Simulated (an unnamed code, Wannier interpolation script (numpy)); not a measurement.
# Strain and the Hall conductivities of SnSb

Aim: follow the Hall conductivities of SnSb as the cell is strained.

Method: PBE, plane waves, spinors with spin–orbit coupling; Wannier interpolation on the unnamed code's states.

## Step 1: The starting structure

The structure is tetragonal, space group P4/mmm (No. 123). Conventional cell: a = 3.100 Å, b = 3.100 Å, c = 6.062 Å, α = 90.00°, β = 90.00°, γ = 90.00°. Sn has 2 Sb at 3.03 Å and 4 Sn at 3.10 Å nearest. Nearest to Sb lie 2 Sn at 3.03 Å and 4 Sb at 3.10 Å. Farther neighbours are not listed.

The cell is taken from the Materials Project. The cell comes from a database of computed structures and need not be a phase that has been made.

## Step 2: The state with spin–orbit coupling, the unnamed code

A spin Hall current needs spin–orbit coupling here, so the states are spinors from the start. The run fixes the density and the energy scale for the windows of the Wannier step. A path through the zone is solved too, as a test for the model.

Input file input.yaml:

```yaml
crystal:
  lattice:
    - [3.09984644, 0.0, 0.0]
    - [0.0, 3.09984644, 0.0]
    - [0.0, 0.0, 6.06215699]
  atoms:
    - { symbol: Sn, position: [0.0, 0.0, 0.0] }
    - { symbol: Sb, position: [0.0, 0.0, 0.5] }
kpoints:
  mp_grid: { grid: [7, 7, 4] }
  band_path:
    path:
      - [0.0, 0.0, 0.0]
      - [0.0, 0.5, 0.0]
      - [0.5, 0.5, 0.0]
      - [0.0, 0.0, 0.0]
      - [0.0, 0.0, 0.5]
      - [0.0, 0.5, 0.5]
    npoints: 15
scf:
  occupations: { method: fermi_dirac, width: 0.05 }
  n_extra_bands: 9
  max_iter: 120
hamiltonian:
  xc: pbe
magnetization:
  noncollinear: true
  spin_orbit: true
output:
  write_bands: true
  eigenvalues: true
checkpoint:
  write: ck
```

Command:

```bash
$ dft run input.yaml --threads 4 --pin off --max-ram 9216MiB --backend cpu --events-out ev --progress --plain --runs-dir out
```

Numbers of over 12 decimals in the logs are rounded to 6 here.

Output:

```text
scf.n_extra_bands = 9 over 29 filled bands (N_el = 29.0): the run solves 38 bands
Engine: dft, x86_64-unknown-linux-gnu
Pseudopotentials: kind: paw_fr
Pseudopotential: Sn, paw_fr, valence charge 14, recommended cutoff 420 eV (normal), Sn.paw#standard-fr
Pseudopotential: Sb, paw_fr, valence charge 15, recommended cutoff 420 eV (normal), Sb.paw#standard-fr
Functional definition: PBE
[...]
k-point 0: bands = [... 25 lower, 4.8020, 13.3266, 13.3266, 14.0395, 14.0395, 14.8594, 14.8594, 16.5120, ... 5 higher]
  k-point 1: bands = [... 25 lower, 6.2004, 12.2307, 12.2307, 13.6569, 13.6569, 14.2188, 14.2188, 16.0970, ... 5 higher]
  k-point 2: bands = [... 25 lower, 8.6809, 9.2864, 9.2864, 13.8129, 13.8129, 14.4618, 14.4618, 15.6735, ... 5 higher]
  k-point 29: bands = [... 25 lower, 7.3283, 7.8048, 7.8048, 8.7223, 8.7223, 9.1667, 9.1667, 13.1647, ... 5 higher]
[key lines of the parts left out:]
SCF converged after 8 iterations
Magnetization: |M| = 0.0000 μB,  M = (+0.0000, +0.0000, +0.0000) μB
Free energy (F): -12513.182283 eV
Fermi energy:    9.964889 eV
```

Elapsed: 5.2 s, on 4 threads of Intel Xeon Platinum 8488C (Sapphire Rapids), shared host; peak memory 0.65 GiB; 19 s of CPU time.

This step gave:

```
Fermi energy : 9.965 eV
```

The run, held to time reversal, converged; its Fermi energy lies at 9.96 eV on this program's zero.

## Step 3: Wannier functions

Hall sums need up to millions of k-points, far too many to solve directly. Wannier functions carry the Hamiltonian from a coarse mesh to any point. States in the frozen window are kept exactly on the mesh, and the wide outer window gives the s and p orbitals states to project on.

Trial orbitals: Sn 5s, Sn 5p, Sb 5s and Sb 5p (16 spinor functions). The windows are counted from the Fermi energy of the run before: outer to 12.3 eV above it, frozen to 1.5 eV.

input.yaml, the sections that differ from step 2:

```yaml
kpoints:
  mp_grid: { grid: [7, 7, 4] }
checkpoint:
  read: ck
output:
  wannier:
    kmesh: [5, 5, 3]
    projections:
      - { species: Sn, l: s, shell: 5 }
      - { species: Sn, l: p, shell: 5 }
      - { species: Sb, l: s, shell: 5 }
      - { species: Sb, l: p, shell: 5 }
    seedname: w
    disentanglement: { window: [-2.03, 22.28], frozen_window: [-2.03, 11.47] }
# crystal, scf, hamiltonian, magnetization: as in step 2
```

Output:

```text
[...]
Crystal: 2 atoms, lattice volume = 58.252 Å³
Basis set: ecut = 420 eV, 1165 PW (Γ)
Bands: 38, of which v1, the nominal top of the filled ones, is band 29 counted from 1 (28 counted from 0)
Symmetry: 16 space group operations + 16 with time reversal
[...]
k-points: 30 of 196
Projection manifold: j_resolved (fully-relativistic pseudo-atomic orbitals)
[...]
k-point 0: bands = [... 25 lower, 4.8020, 13.3266, 13.3266, 14.0395, 14.0395, 14.8594, 14.8594, 16.5121, ... 5 higher]
  k-point 1: bands = [... 25 lower, 6.2004, 12.2307, 12.2307, 13.6569, 13.6569, 14.2189, 14.2189, 16.0971, ... 5 higher]
  k-point 2: bands = [... 25 lower, 8.6809, 9.2864, 9.2864, 13.8130, 13.8130, 14.4619, 14.4619, 15.6735, ... 5 higher]
  k-point 29: bands = [... 25 lower, 7.3283, 7.8048, 7.8048, 8.7224, 8.7224, 9.1668, 9.1668, 13.1647, ... 5 higher]
[key lines of the parts left out:]
SCF converged after 3 iterations
Magnetization: |M| = 0.0000 μB,  M = (+0.0000, +0.0000, +0.0000) μB
Free energy (F): -12513.182283 eV
Fermi energy:    9.964922 eV
```

Wall time 8.1 s (4 threads); peak memory 0.69 GiB; 28 s of CPU time.

The run warns that some states missed the solver's threshold; the test on the path below shows whether that reached the model.

The run wrote the overlaps, projections and energies for the next step.

## Step 4: Berry-phase sums

The spin Berry curvature peaks sharply where spin–orbit coupling splits states near the Fermi energy, so the sum is repeated on finer meshes, and a temperature smooths the occupation step.

A script picks the subspace from the projections, lowers the spread by a short descent, and takes spin and orbital operators from the orthonormalised projections. Pairs of states closer than 0.02 eV are damped in the spin and orbital sums (the key broadening serves the optics alone). Meshes are rounded to multiples of the Wannier mesh, and the results are averaged over the point group, which imposes its zeros and equalities. The tops of the windows are set anew from the energies on the Wannier mesh. 

Input file berry.in:

```
seed = w
model = projections
fermi_energy = 9.96489
temperature = 300
threads = 4
electrons = 9
meshes = 30 30 18  65 65 39  95 95 57
reduce_mesh = true
outer_window = -2.03 20.93
frozen_window = -2.03 12.90
subspace_iterations = 15
spread_steps = 150
start = atomic
broadening = 0.1
bands_file = bands.tsv
path = 0 0 0  0 0.5 0  0.5 0.5 0  0 0 0  0 0 0.5  0 0.5 0.5
check_window = 1.5
```

Command:

```bash
$ python berry.py berry.in
```

Output:

```text
Wannier interpolation of Berry-phase quantities

 bands 50, functions 16, k-points 75 (5 5 3), neighbours 6
 states in the outer window: 20 to 28; frozen: 6 to 14
 subspace: Omega_I = 25.3490 A^2 after 15 iterations; least singular value of the projections 3.84e-01; spread descent 15 steps; share on the trial orbitals 0.9953
 total spread 36.3480 A^2
   n      centre (A)                     spread (A^2)
   1    0.0000    0.0000    0.0000     1.6521
   2    0.0000    0.0000    0.0000     1.6521
   3    0.0000    0.0000    0.0000     2.7220
   4    0.0000    0.0000    0.0000     2.7220
   5    0.0000    0.0000    0.0000     2.6231
   6    0.0000    0.0000    0.0000     2.6231
[...]
sums are averaged over 32 operations of the point group (16 with time reversal)
 Fermi level of the model for 9 electrons at 300 K: 9.8149 eV (-150 meV from the typed one)

 bands on the path within 1.5 eV of the Fermi level: miss against the run's own, r.m.s. 159.3 meV, largest 349 meV (378 levels)
 model ready after 2 s

 anomalous Hall conductivity at the Fermi level (S/cm)
   mesh            T = 0: yz          zx          xy    |  T: yz          zx          xy       seconds   points summed
   30   30   18          0.0         0.0         0.0  |         0.0         0.0         0.0       1.9     16200
   65   65   39          0.0         0.0         0.0  |         0.0         0.0         0.0       1.8     14700
   95   95   57          0.0         0.0         0.0  |         0.0         0.0         0.0       4.8     41250
 mesh 30 30 18: spin Hall z:xy x:yz y:zx    -188.5    -196.0    -233.1; orbital    -707.4    -863.3   -1025.0; Nernst   0.000   0.000   0.000
 mesh 65 65 39: spin Hall z:xy x:yz y:zx    -210.3    -211.5    -253.2; orbital    -764.3    -853.7   -1017.1; Nernst   0.000   0.000   0.000
 mesh 95 95 57: spin Hall z:xy x:yz y:zx    -205.2    -213.5    -256.1; orbital    -789.6    -856.6   -1086.9; Nernst   0.000   0.000   0.000
 largest part removed by the averaging on the shifted mesh 30 30 18 (noise of model and mesh): ahc 0, shc 45, ohc 64

 at the Fermi level, T = 300 K: states below 9.001, density of states 1.164 /eV a cell
[...]
plasma energies xx yy zz (eV):   10.092   10.092    8.858
[...]
spin Hall conductivity ((hbar/e) S/cm); rows current, columns field
   x         0.0        0.0        0.0
             0.0        0.0     -213.5
             0.0      256.1        0.0
   y         0.0        0.0      213.5
             0.0        0.0        0.0
          -256.1        0.0        0.0
   z         0.0     -205.2        0.0
           205.2        0.0        0.0
             0.0        0.0        0.0
 orbital (atom-centred) Hall conductivity ((hbar/e) S/cm); rows current, columns field
   x         0.0        0.0        0.0
             0.0        0.0     -856.6
             0.0     1086.9        0.0
   y         0.0        0.0      856.6
             0.0        0.0        0.0
         -1086.9        0.0        0.0
   z         0.0     -789.6        0.0
           789.6        0.0        0.0
             0.0        0.0        0.0
[...]
done after 11 s
```

Elapsed: 11 s, on 4 threads; peak memory 0.14 GiB; 39 s of CPU time.

The model misses the run's bands near the Fermi energy by more than 50 meV r.m.s. or 400 meV, so its sums are not taken as properties.

This step gave:

* least singular value of the projections: 0.3838
* miss along the path near the Fermi energy, r.m.s.: 0.1593 eV
* miss along the path near the Fermi energy, largest: 0.3491 eV

## Step 5: SCF on spinors, the unnamed code

The cell is changed (volume strain -0.060, counted from the unstrained cell), and the chain is run anew.

The cell differs from the one that the last finished run ended in (a 3.100 → 3.037 Å, b 3.100 → 3.037 Å, c 6.062 → 5.938 Å).

input.yaml, the sections that differ from step 3:

```yaml
crystal:
  lattice:
    - [3.03656651, 0.0, 0.0]
    - [0.0, 3.03656651, 0.0]
    - [0.0, 0.0, 5.93840478]
  atoms:
    - { symbol: Sn, position: [0.0, 0.0, 0.0] }
    - { symbol: Sb, position: [0.0, 0.0, 0.5] }
kpoints:
  mp_grid: { grid: [7, 7, 4] }
  band_path:
    path:
      - [0.0, 0.0, 0.0]
      - [0.0, 0.5, 0.0]
      - [0.5, 0.5, 0.0]
      - [0.0, 0.0, 0.0]
      - [0.0, 0.0, 0.5]
      - [0.0, 0.5, 0.5]
    npoints: 15
output:
  write_bands: true
  eigenvalues: true
checkpoint:
  write: ck
# scf, hamiltonian, magnetization: as in step 3
```

Command:

```bash
$ dft run input.yaml --threads 4 --pin off --max-ram 9216MiB --backend cpu --events-out ev --progress --plain --runs-dir out
```

Output:

```text
[...]
Crystal: 2 atoms, lattice volume = 54.756 Å³
Basis set: ecut = 420 eV, 1035 PW (Γ)
Bands: 38, of which v1, the nominal top of the filled ones, is band 29 counted from 1 (28 counted from 0)
Symmetry: 16 space group operations + 16 with time reversal
[...]
k-points: 30 of 196
Projection manifold: j_resolved (fully-relativistic pseudo-atomic orbitals)
[...]
k-point 0: bands = [... 25 lower, 5.3547, 14.4584, 14.4584, 15.1770, 15.1770, 16.0335, 16.0335, 17.8683, ... 5 higher]
  k-point 1: bands = [... 25 lower, 6.8938, 13.2633, 13.2633, 14.8041, 14.8041, 15.3761, 15.3761, 17.3938, ... 5 higher]
  k-point 2: bands = [... 25 lower, 9.5502, 10.1417, 10.1417, 14.9929, 14.9929, 15.6508, 15.6508, 16.9104, ... 5 higher]
  k-point 29: bands = [... 25 lower, 8.0844, 8.5957, 8.5957, 9.5555, 9.5555, 10.0463, 10.0463, 14.3954, ... 5 higher]
[key lines of the parts left out:]
SCF converged after 9 iterations
Magnetization: |M| = 0.0000 μB,  M = (+0.0000, +0.0000, +0.0000) μB
Free energy (F): -12513.116273 eV
Fermi energy:    10.929474 eV
```

The job ended after 4.7 s (4 threads; peak memory 0.64 GiB).

Read from the output:

```yaml
fermi_energy: 10.93 eV
```

The run, held to time reversal, converged; its Fermi energy lies at 10.93 eV on this program's zero.

## Step 6: The Wannier set

The Wannier step is made anew for this run.

Trial orbitals: Sn 5s, Sn 5p, Sb 5s and Sb 5p (16 spinor functions). The windows are counted from the Fermi energy of the run before: outer to 12.7 eV above it, frozen to 1.6 eV.

input.yaml, the sections that differ from step 5:

```yaml
kpoints:
  mp_grid: { grid: [7, 7, 4] }
checkpoint:
  read: ck
output:
  wannier:
    kmesh: [5, 5, 3]
    projections:
      - { species: Sn, l: s, shell: 5 }
      - { species: Sn, l: p, shell: 5 }
      - { species: Sb, l: s, shell: 5 }
      - { species: Sb, l: p, shell: 5 }
    seedname: w
    disentanglement:
      window: [-1.55, 23.61]
      frozen_window: [-1.55, 12.57]
      conv_tol: 1.0e-07
      mix: 0.5
    minimise: true
    conv_tol: 1.0e-05
    max_iter: 1500
    write_tb: true
# crystal, scf, hamiltonian, magnetization: as in step 5
```

Output:

```text
[...]
Crystal: 2 atoms, lattice volume = 54.756 Å³
Basis set: ecut = 420 eV, 1035 PW (Γ)
Bands: 38, of which v1, the nominal top of the filled ones, is band 29 counted from 1 (28 counted from 0)
Symmetry: 16 space group operations + 16 with time reversal
[...]
k-points: 30 of 196
Projection manifold: j_resolved (fully-relativistic pseudo-atomic orbitals)
[...]
k-point 2: bands = [... 25 lower, 9.5502, 10.1417, 10.1417, 14.9929, 14.9929, 15.6508, 15.6508, 16.9104, ... 5 higher]
  k-point 29: bands = [... 25 lower, 8.0844, 8.5957, 8.5957, 9.5555, 9.5555, 10.0463, 10.0463, 14.3954, ... 5 higher]
Wannier search: line search 1 of at most 1500: gauge-dependent spread (as the search counts it) 10.8664637 Å², largest recent change 1.8e0 Å² and fall left 9.4e-3 Å² against conv_tol 1.0e-5 Å², 0 stops escaped
[key lines of the parts left out:]
SCF converged after 3 iterations
Magnetization: |M| = 0.0000 μB,  M = (+0.0000, +0.0000, +0.0000) μB
Free energy (F): -12513.116273 eV
Fermi energy:    10.929466 eV
```

Run time: 8.4 s. Hardware: 4 threads; peak memory 0.68 GiB.

Read from the output:

```
gauge-invariant spread                         : 25.13 Å²
total spread                                   : 31.36 Å²
line searches of the spread                    : 41
subspace iterations                            : 35
mean miss of frozen states between mesh points : 0.009045 eV
```

The run warns that some states missed the solver's threshold; the test on the path below shows whether that reached the model.

## Step 7: Sums over the zone

The script again builds its own model from the overlaps and sums it.

Input file berry.in:

```
seed = w
model = projections
fermi_energy = 10.92947
temperature = 300
threads = 4
electrons = 9
meshes = 30 30 18  65 65 39  100 100 60
reduce_mesh = true
outer_window = -1.55 22.02
frozen_window = -1.55 13.93
subspace_iterations = 15
spread_steps = 150
start = atomic
broadening = 0.2
bands_file = bands.tsv
path = 0 0 0  0 0.5 0  0.5 0.5 0  0 0 0  0 0 0.5  0 0.5 0.5
check_window = 1.5
```

Command:

```bash
$ python berry.py berry.in
```

Output:

```text
Wannier interpolation of Berry-phase quantities

 bands 50, functions 16, k-points 75 (5 5 3), neighbours 6
 states in the outer window: 20 to 28; frozen: 6 to 14
 subspace: Omega_I = 27.5835 A^2 after 15 iterations; least singular value of the projections 1.17e-02; spread descent 150 steps; share on the trial orbitals 0.9879
 total spread 39.7056 A^2
   n      centre (A)                     spread (A^2)
   1   -0.0003    0.0003    0.0000     1.6710
   2    0.0003   -0.0003    0.0000     1.6710
   3    0.0006   -0.0006    0.0000     2.7838
   4   -0.0006    0.0006    0.0000     2.7838
   5    0.0004    0.0032    0.0000     3.3150
   6   -0.0004   -0.0032    0.0000     3.3150
[...]
sums are averaged over 32 operations of the point group (16 with time reversal)
 Fermi level of the model for 9 electrons at 300 K: 10.7497 eV (-180 meV from the typed one)

 bands on the path within 1.5 eV of the Fermi level: miss against the run's own, r.m.s. 233.9 meV, largest 883 meV (344 levels)
 model ready after 4 s

 anomalous Hall conductivity at the Fermi level (S/cm)
   mesh            T = 0: yz          zx          xy    |  T: yz          zx          xy       seconds   points summed
   30   30   18          0.0         0.0         0.0  |         0.0         0.0         0.0       2.0     16200
   65   65   39          0.0         0.0         0.0  |         0.0         0.0         0.0       1.8     14700
  100  100   60          0.0         0.0         0.0  |         0.0         0.0         0.0       6.2     54450
 mesh 30 30 18: spin Hall z:xy x:yz y:zx    -389.3    -279.1    -288.3; orbital   -1039.1   -1005.8   -1286.9; Nernst   0.000   0.000   0.000
 mesh 65 65 39: spin Hall z:xy x:yz y:zx    -418.0    -289.7    -308.5; orbital   -1170.6    -984.0   -1358.5; Nernst   0.000   0.000   0.000
 mesh 100 100 60: spin Hall z:xy x:yz y:zx    -417.7    -286.9    -304.4; orbital   -1147.7    -984.6   -1345.2; Nernst   0.000   0.000   0.000
 largest part removed by the averaging on the shifted mesh 30 30 18 (noise of model and mesh): ahc 0, shc 40, ohc 51

 at the Fermi level, T = 300 K: states below 9.001, density of states 1.048 /eV a cell
[...]
plasma energies xx yy zz (eV):   10.479   10.479    9.329
[...]
spin Hall conductivity ((hbar/e) S/cm); rows current, columns field
   x         0.0        0.0        0.0
             0.0        0.0     -286.9
             0.0      304.4        0.0
   y         0.0        0.0      286.9
             0.0        0.0        0.0
          -304.4        0.0        0.0
   z         0.0     -417.7        0.0
           417.7        0.0        0.0
             0.0        0.0        0.0
 orbital (atom-centred) Hall conductivity ((hbar/e) S/cm); rows current, columns field
   x         0.0        0.0        0.0
             0.0        0.0     -984.6
             0.0     1345.2        0.0
   y         0.0        0.0      984.6
             0.0        0.0        0.0
         -1345.2        0.0        0.0
   z         0.0    -1147.7        0.0
          1147.7        0.0        0.0
             0.0        0.0        0.0
[...]
done after 14 s
```

The job ended after 14 s (4 threads; peak memory 0.14 GiB).

The model misses the run's bands near the Fermi energy by more than 50 meV r.m.s. or 400 meV, so its sums are not taken as properties.

This step gave:

```
least singular value of the projections            : 0.01168
miss along the path near the Fermi energy, r.m.s.  : 0.2339 eV
miss along the path near the Fermi energy, largest : 0.8832 eV
```

## Step 8: Self-consistent run, the unnamed code

The cell is changed (axial strain +0.040, counted from the unstrained cell), and the chain is run anew.

The cell differs from the one that the last finished run ended in (c 5.938 → 6.305 Å; other edges change by under 0.2 %).

input.yaml, the sections that differ from step 6:

```yaml
crystal:
  lattice:
    - [3.03964952, 0.0, 0.0]
    - [0.0, 3.03964952, 0.0]
    - [0.0, 0.0, 6.30464327]
  atoms:
    - { symbol: Sn, position: [0.0, 0.0, 0.0] }
    - { symbol: Sb, position: [0.0, 0.0, 0.5] }
kpoints:
  mp_grid: { grid: [7, 7, 4] }
  band_path:
    path:
      - [0.0, 0.0, 0.0]
      - [0.0, 0.5, 0.0]
      - [0.5, 0.5, 0.0]
      - [0.0, 0.0, 0.0]
      - [0.0, 0.0, 0.5]
      - [0.0, 0.5, 0.5]
    npoints: 15
output:
  write_bands: true
  eigenvalues: true
checkpoint:
  write: ck
# scf, hamiltonian, magnetization: as in step 6
```

Command:

```bash
$ dft run input.yaml --threads 4 --pin off --max-ram 9216MiB --backend cpu --events-out ev --progress --plain --runs-dir out
```

Output:

```text
[...]
Crystal: 2 atoms, lattice volume = 58.252 Å³
Basis set: ecut = 420 eV, 1117 PW (Γ)
Bands: 38, of which v1, the nominal top of the filled ones, is band 29 counted from 1 (28 counted from 0)
Symmetry: 16 space group operations + 16 with time reversal
[...]
k-points: 30 of 196
Projection manifold: j_resolved (fully-relativistic pseudo-atomic orbitals)
[...]
k-point 0: bands = [... 25 lower, 4.8553, 13.3557, 13.3557, 14.1665, 14.1665, 14.5489, 14.5489, 16.7517, ... 5 higher]
  k-point 1: bands = [... 25 lower, 5.9887, 11.4060, 11.4060, 14.0598, 14.0598, 14.6826, 14.6826, 16.4520, ... 5 higher]
  k-point 2: bands = [... 25 lower, 8.1124, 8.7797, 8.7797, 14.1802, 14.1802, 14.8505, 14.8505, 16.1512, ... 5 higher]
  k-point 29: bands = [... 25 lower, 7.2887, 7.8202, 7.8202, 8.8049, 8.8049, 9.3452, 9.3452, 12.9105, ... 5 higher]
[key lines of the parts left out:]
SCF converged after 8 iterations
Magnetization: |M| = 0.0000 μB,  M = (+0.0000, +0.0000, +0.0000) μB
Free energy (F): -12513.149966 eV
Fermi energy:    10.110445 eV
```

Run time: 5.1 s. Hardware: 4 threads; peak memory 0.65 GiB.

Read from the output:

| Property | Result |
| --- | --- |
| Fermi energy | 10.11 eV |

The run, held to time reversal, converged; its Fermi energy lies at 10.11 eV on this program's zero.

(Continued in part 2 of 2.)

[Logs and program files are shortened in this print: banners, set-up blocks, solver, clock and traceback lines can be left out without a mark of their own.]

[Logs are printed without paths, hosts, clocks, repeated set-up lines and the standing remarks that a program may print on its own settings, such as how far it seeks lower states.]

[Hosts, paths, dates, database ids (printed as entryN), source tags and the programs' standing remarks are cut or masked in the printed files.]

[Where a cell is said to come from a database of computed structures, the database is the Materials Project.]

[Lattice constants of own cells that a recipe calls measured were typed without a cited source.]
